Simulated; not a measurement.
# H_i (bond centre, by Cl) (+1) in a 54-atom cell of LiCl (Fm-3m), part 2 of 2

Aim: the structure, spin and electronic states of H_i (bond centre, by Cl) in LiCl (Fm-3m) with charge +1. The model is a cell of 54 host atoms with 1 H put in.

Plane-wave PAW DFT, PBE; relaxation and single points of a defect supercell at fixed charge in a uniform background.

So far. Step 2 (Relaxation, PBE): Among the atoms that came to bonding distance: Cl34–H55 1.55 Å (from 2.88).

### Step 3. Levels and charges at this geometry

Level of this step: plane-wave PAW DFT, PBE; single point of a charged defect supercell on the structure relaxed with PBE; PAW set soft_1.

Defect states can disperse in a cell of this size, so the energy is taken again at a 2×2×2 shifted mesh, on the relaxed structure. This run also reports how far each state near the gap is spread.

The sampling is now a 2×2×2 shifted mesh.

The input, qp1.point/input.yaml:

```yaml
crystal:
  checkpoint: "../qp1.relax_smeared.run"
  host: checkpoint
total_charge: 1
basis:
  ecutwfc: 420
  xc_grid: 2
hamiltonian:
  xc: pbe
  pseudopotentials: { kind: paw, paw: { folder: soft_1 } }
kpoints:
  mp_grid: { grid: [2, 2, 2], shift: [0.5, 0.5, 0.5] }
scf:
  occupations: { method: fermi_dirac, width: 0.01 }
  max_iter: 60
output:
  forces: true
  eigenvalues: true
  charged_corrections:
    epsilon: 3.15
    static_epsilon: 9.35
    defect_position: [0.416667, 0.583333, 0.583333]
  eigenstates: { localisation: true }
  populations: true
  band_densities: [{ bands: [v1, v1] }, { bands: [c1, c1] }]
  write_density: true
  write_potential: true
  volumetric_format: npy
  elf: true
checkpoint:
  read: "../qp1.relax_smeared.run"
  write: "../qp1.point.run"
  compress: false
  write_wavefunctions: false
  write_every: 100000
```

Started as:

```console
> dft run input.yaml --threads 4 --pin off --max-ram 7536MiB --backend cpu --events-out ev --progress --plain --runs-dir out
```

Numbers of over 12 decimals in the logs are rounded to 6 here.

The log of the run:

```text
[...]
crystal.checkpoint: the structure is that of <dir>, a `relax` run, at its step 13: its result, under pbe at a charge of 1 e; 55 atoms read, 0 with a starting moment; crystal.structure_sha256 for this input is
[...]
Crystal: 55 atoms, lattice volume = 921.567 Å³
Basis set: ecut = 420 eV, 18053 PW (Γ), exchange–correlation on 150×150×150 points (8 copies of the dense FFT grid, shifted against one another)
Bands: 190, of which v1, the nominal top of the filled ones, is band 135 counted from 1 (134 counted from 0)
Symmetry: 1 space group operations
[...]
k-points: 4 of 8 (time reversal used)
[...]
Stability of the state it starts from, as read at its close in the unpolarized treatment: not read negative (Ritz values of 1 − χ₀K, real part plus size of imaginary part, from 1.0 to 1.8, by its mixing steps under no symmetry)
[...]
iter 1 solved again at ethr=8.39e-6 eV; its pass at ethr=3.10e-3 eV (dr2=2.27e-2 eV) is discarded
[...]
SCF iter   6: F=-34790.149641 eV  HF=-34790.149641 eV  |F-HF|=6.85e-9  |Δ(HF+E_count)|=   1.60e-7  Δρ=7.52e-7  dr2=8.07e-9  ethr=3.70e-11  ⟨swp⟩=9.0  Hψ=4383  notcnv=0
SCF 1 converged in 6 iterations: F = -34790.149641 eV  dr2 = 8.07e-9
[...]
SCF converged after 6 iterations
Free energy (F): -34790.149641 eV
[...]
Internal energy: -34790.149641 eV  (E = F + TS)
E sigma→0 (E₀):  -34790.149641 eV
Fermi energy:    4.579321 eV
[...]
--- Forces (eV/Å), atoms counted from 1 ---
  atom   1  Li     0.00075972     0.00003376     0.00050114
  atom   2  Cl    -0.00228850    -0.00647388    -0.00191466
  [... 9 atoms left out ...]
  atom  12  Cl     0.00050574    -0.00017989     0.00111382
  [... 3 atoms left out ...]
  atom  16  Cl    -0.00752149     0.00700300     0.01003567
  [... 11 atoms left out ...]
  atom  28  Cl    -0.08194191     0.00152131    -0.07933555
  atom  29  Li     0.00546720    -0.00024030     0.01139809
  atom  30  Cl    -0.00951937    -0.00859350     0.01076298
  [... 2 atoms left out ...]
  atom  33  Li     0.00051766     0.00451492     0.00085707
  atom  34  Cl     0.09023607     0.00099143     0.09005368
  atom  35  Li    -0.00229327     0.00064050     0.00204752
  [... 11 atoms left out ...]
  atom  47  Li     0.00121695    -0.00457859     0.00129232
  [... 7 atoms left out ...]
  atom  55  H     -0.00738395    -0.00157924    -0.00934241
  max |Σ_I F_I| component: 4.90e-6 eV/Å
--- Charged-cell corrections in eV (Makov–Payne, q = +1.000 e, ε = 3.150 of the electrons, 9.350 with the ions) ---
[...]
E_corr1          = +0.678384  (monopole, q²α_M/2εL)
  F Makov-Payne    = n/a  (the rows are of the electrons' constant alone; dft place-levels tells what screens the charge)
[...]
--- Band table (eV) ---
[...]
[... further k-points left out ...]
--- Löwdin populations: 55 sites ---
  site symbol       q [e]
     0     Li      2.3164
     1     Cl      7.6156
  [... 9 atoms left out ...]
    11     Cl      7.6139
  [... 3 atoms left out ...]
    15     Cl      7.6168
  [... 11 atoms left out ...]
    27     Cl      7.3504
    28     Li      2.3129
    29     Cl      7.6169
  [... 2 atoms left out ...]
    32     Li      2.3184
    33     Cl      7.3411
    34     Li      2.3117
  [... 11 atoms left out ...]
    46     Li      2.3184
  [... 7 atoms left out ...]
    54      H      0.8188
  spilling = 0.005865 (of n_electrons = 270.000000)
--- Band densities, each state counted as filled ---
  window                                       electrons  max residual (eV)  cut levels
  bands: [v1, v1]                               2.000000             1.2e-9           0
  bands: [c1, c1]                               2.000000             4.7e-4           0
```

Wall time 1.9 min (4 threads of Arm Neoverse N1, shared host); peak memory 3.1 GiB.

Under PBE at a 2×2×2 shifted mesh the largest force component on this structure is 0.09 eV/Å.

States next to the filling edge at the first k-point, on the run's own zero (eigenstates.tsv). The participation number counts the atoms that a state is spread over, of 55; bands count from 0.

| spin | band | energy (eV) | occupation | participation | largest share on | share |
| --- | --- | --- | --- | --- | --- | --- |
| both | 129 | 1.455 | 2.00 | 24.6 | Cl20 | 0.07 |
| both | 130 | 1.480 | 2.00 | 19.1 | Cl36 | 0.08 |
| both | 131 | 1.483 | 2.00 | 19.9 | Cl22 | 0.14 |
| both | 132 | 1.504 | 2.00 | 19.3 | Cl54 | 0.10 |
| both | 133 | 1.583 | 2.00 | 29.2 | Cl8 | 0.05 |
| both | 134 | 1.595 | 2.00 | 29.2 | Cl8 | 0.05 |
| both | 135 | 7.552 | 0.00 | 8.3 | H55 | 0.21 |
| both | 136 | 8.236 | 0.00 | 49.0 | Cl34 | 0.04 |
| both | 137 | 8.448 | 0.00 | 54.5 | Li21 | 0.02 |
| both | 138 | 8.777 | 0.00 | 53.3 | Li45 | 0.03 |
| both | 139 | 8.827 | 0.00 | 49.6 | Li13 | 0.04 |

Under PBE at the first k-point of a 2×2×2 shifted mesh, the highest filled state is spread over 29 of 55 atoms, and the lowest empty one, 5.96 eV above it, is spread over 8 of 55 atoms.

Löwdin populations of the atoms near the centre, and their excess over far atoms of the same element, which can also hold differences between inequivalent host sites (the log counts sites from 0):

| atom | distance from the centre (Å) | electrons | excess |
| --- | --- | --- | --- |
| Cl28 | 1.11 | 7.350 | -0.265 |
| H55 | 1.28 | 0.819 | - |
| Li35 | 1.62 | 2.312 | -0.004 |
| Cl34 | 2.62 | 7.341 | -0.274 |
| Cl16 | 2.90 | 7.617 | 0.002 |
| Cl30 | 2.90 | 7.617 | 0.002 |
| Cl12 | 2.95 | 7.614 | -0.001 |
| Li33 | 2.97 | 2.318 | 0.002 |

Smooth density of the highest filled band in the ac plane at fractional y = 0.583, through the centre.

Values in units of 1e-2 Å⁻³, 13 rows by 16 columns, each cell a mean:
```
0.1 0.1 0.0 0.0 0.0 0.1 0.1 0.1 0.0 0.0 0.0 0.1 0.1 0.0 0.0 0.0
0.2 0.5 0.2 0.0 0.0 0.2 0.7 0.6 0.1 0.0 0.1 0.4 0.6 0.1 0.0 0.0
0.1 0.8 0.8 0.2 0.0 0.0 0.4 1.0 0.6 0.1 0.0 0.2 0.9 0.8 0.2 0.0
0.0 0.1 0.4 0.3 0.1 0.0 0.0 0.2 0.4 0.2 0.0 0.0 0.2 0.5 0.4 0.1
0.0 0.1 0.0 0.0 0.0 0.0 0.0 0.0 0.0 0.0 0.0 0.0 0.0 0.0 0.0 0.0
0.2 0.5 0.2 0.0 0.0 0.0 0.2 0.1 0.0 0.0 0.0 0.3 0.3 0.1 0.0 0.0
0.1 0.8 0.9 0.2 0.0 0.0 0.2 0.4 0.1 0.0 0.0 0.3 0.9 0.6 0.1 0.0
0.0 0.2 0.7 0.6 0.1 0.0 0.0 0.2 0.3 0.1 0.0 0.0 0.3 0.9 0.5 0.1
0.0 0.0 0.1 0.1 0.1 0.0 0.0 0.0 0.0 0.0 0.0 0.0 0.0 0.1 0.2 0.0
0.2 0.3 0.1 0.0 0.0 0.1 0.3 0.1 0.0 0.0 0.0 0.1 0.1 0.0 0.0 0.0
0.3 1.1 0.6 0.1 0.0 0.1 0.6 0.8 0.2 0.0 0.0 0.3 0.6 0.1 0.0 0.0
0.1 0.6 1.3 0.7 0.1 0.0 0.2 0.8 0.9 0.3 0.0 0.2 0.8 0.8 0.2 0.0
0.0 0.1 0.2 0.4 0.1 0.0 0.0 0.1 0.3 0.2 0.0 0.0 0.1 0.3 0.2 0.0
```
Columns run along a (10.9 Å), rows up along c (10.9 Å).

Smooth density of the lowest empty band in the ac plane at fractional y = 0.583, through the centre.

Values in units of 1e-2 Å⁻³, 13 rows by 16 columns, each cell a mean:
```
0.0 0.0 0.0 0.0 0.0 0.0 0.0 0.1 0.1 0.1 0.0 0.0 0.0 0.0 0.0 0.0
0.0 0.0 0.0 0.0 0.0 0.0 0.0 0.0 0.0 0.0 0.0 0.0 0.0 0.0 0.0 0.0
0.0 0.0 0.0 0.0 0.0 0.0 0.0 0.0 0.0 0.0 0.0 0.0 0.0 0.0 0.0 0.0
0.0 0.0 0.0 0.0 0.0 0.0 0.1 0.1 0.0 0.0 0.0 0.0 0.0 0.0 0.0 0.0
0.0 0.0 0.0 0.0 0.0 0.0 0.1 0.6 0.6 0.1 0.0 0.0 0.0 0.0 0.0 0.0
0.1 0.0 0.0 0.0 0.0 0.2 1.8 1.5 2.6 1.4 0.2 0.0 0.0 0.0 0.0 0.1
0.2 0.1 0.1 0.0 0.0 0.1 3.1 9.6 3.1 1.6 0.6 0.1 0.0 0.0 0.0 0.1
0.1 0.1 0.0 0.0 0.0 0.1 0.2 3.5 5.2 0.7 0.3 0.2 0.0 0.0 0.0 0.0
0.0 0.0 0.0 0.0 0.0 0.1 0.1 0.1 0.2 0.2 0.0 0.0 0.0 0.0 0.0 0.0
0.0 0.0 0.0 0.0 0.0 0.0 0.0 0.0 0.0 0.0 0.0 0.0 0.0 0.0 0.0 0.0
0.0 0.0 0.0 0.0 0.0 0.0 0.0 0.1 0.0 0.0 0.0 0.0 0.0 0.0 0.0 0.0
0.0 0.0 0.0 0.0 0.0 0.0 0.1 0.1 0.0 0.0 0.0 0.0 0.0 0.0 0.0 0.0
0.0 0.0 0.0 0.0 0.0 0.0 0.1 0.2 0.1 0.1 0.0 0.0 0.0 0.0 0.0 0.0
```
Columns run along a (10.9 Å), rows up along c (10.9 Å).

Valence density in the ac plane at fractional y = 0.583, through the centre. It is the smooth field of the valence electrons, not physical close to the nuclei.

Ten even steps from '_' (0.0 e/Å³) to '@' (1.6 e/Å³), each cell a mean:
```
______________________________________________________________
______________________________________________________________
__..::::..____________..::::::..____________..::::..__________
__..--++==--..________..::++++==::__________::==++==::________
__..::++**++::..________::==****--..________..--****++::______
____..::====--..__________::--==--::__________..--++==::..____
________........____________........____________....::....____
______________________________________________________________
______________________________________________________________
________________________......________________________________
__..::::::..__________..::==++--::__________..::::..__________
__..--++++--..________..--##@@%%++::________..--++==::..______
____::==**++--..________::++@@@@%%==..______..--++**++::______
____..::====--..__________::++##**==..________..--++==--..____
________........____________..::::::..__________....::....____
______________________________________________________________
______________________________________________________________
______________________________________________________________
__..::::::..____________..::::..____________..::::..__________
__..--++++--..__________::==++==::__________..--====::________
____::++**++--..________..==****==..________..--++**==::______
____..::====--..__________..--==--::__________..--====::..____
________..::....____________........____________....::....____
______________________________________________________________
```
Columns run along a (10.9 Å), rows up along c (10.9 Å).

From the caveats of place-levels on the PBE run of this state at a 2×2×2 shifted mesh, each cut to its opening words:

- charge +1: it parts from the run at its places by a charge that spreads by about 2.9 Å along one vector (1.5 Å or more is wide), by its potential at epsilon 3.15, taken [...]
- charge +1: its alignment with the host at atomic sites is doubtful: the cell is too small to show whether the defect's potential has decayed: take a larger one
- charge +1: the far atoms show a dipole or second moment of the defect's charge, for which the correction takes or leaves out 0.105 eV: further moments aren't read, and [...]

### Step 4. Results

| Quantity | Value |
| --- | --- |
| charge | +1 |
| total moment | none, the run has no spin polarisation |
| energy gained in the first finished relaxation of this state as set up | 2.72 eV, from the start as set up |
| largest displacement from the places given at the start | 1.27 Å |
| neighbours of H55 | Cl 1.55, Cl 1.56, Li 2.24, Li 2.24, Cl 3.18, Cl 3.18, Cl 3.18, Cl 3.18, Li 3.24 Å |
| highest filled state at the first k-point | spread over 29 of 55 atoms |
| lowest empty state at the first k-point | 5.96 eV above it, spread over 8 of 55 atoms |

In words: At charge +1 the cell relaxes by 2.72 eV from its start (a figure that depends in part on that start) in its first finished relaxation; after the last one (PBE) atoms stand up to 1.27 Å from the places given at the start; at the first k-point the highest filled state is spread over 29 of 55 atoms and the lowest empty one lies 5.96 eV above it. place-levels (PBE) holds charge +1 at 0 μB. The energy fell by 2.716 eV from the randomly displaced start; against the sites as typed, H55 ends farthest off, by 1.27 Å, once the mean shift is taken out. H55 ends 1.28 Å from where it was put, so the defect's name tells the start alone. Against a neutral run at the same places, place-levels reads the difference in charge as wide (2.88 Å where it is widest against the cell, wide from 1.54 Å); the carrier so read can be that of either run. What this leaves open: PBE makes the gap too small and tends to spread out bound carriers.

[Logs are printed without paths, hosts, clocks, repeated set-up lines and the standing remarks that a program may print on its own settings, such as how far it seeks lower states.]

[Hosts, paths, dates, database ids (printed as entryN), source tags and the programs' standing remarks are cut or masked in the printed files.]

[A defect's name tells the site on which it was built; relaxed atoms can leave that site.]

[For some hosts the program warned that the k-mesh of the response run may be too coarse for force constants and the static dielectric constant; such warnings are not shown here.]
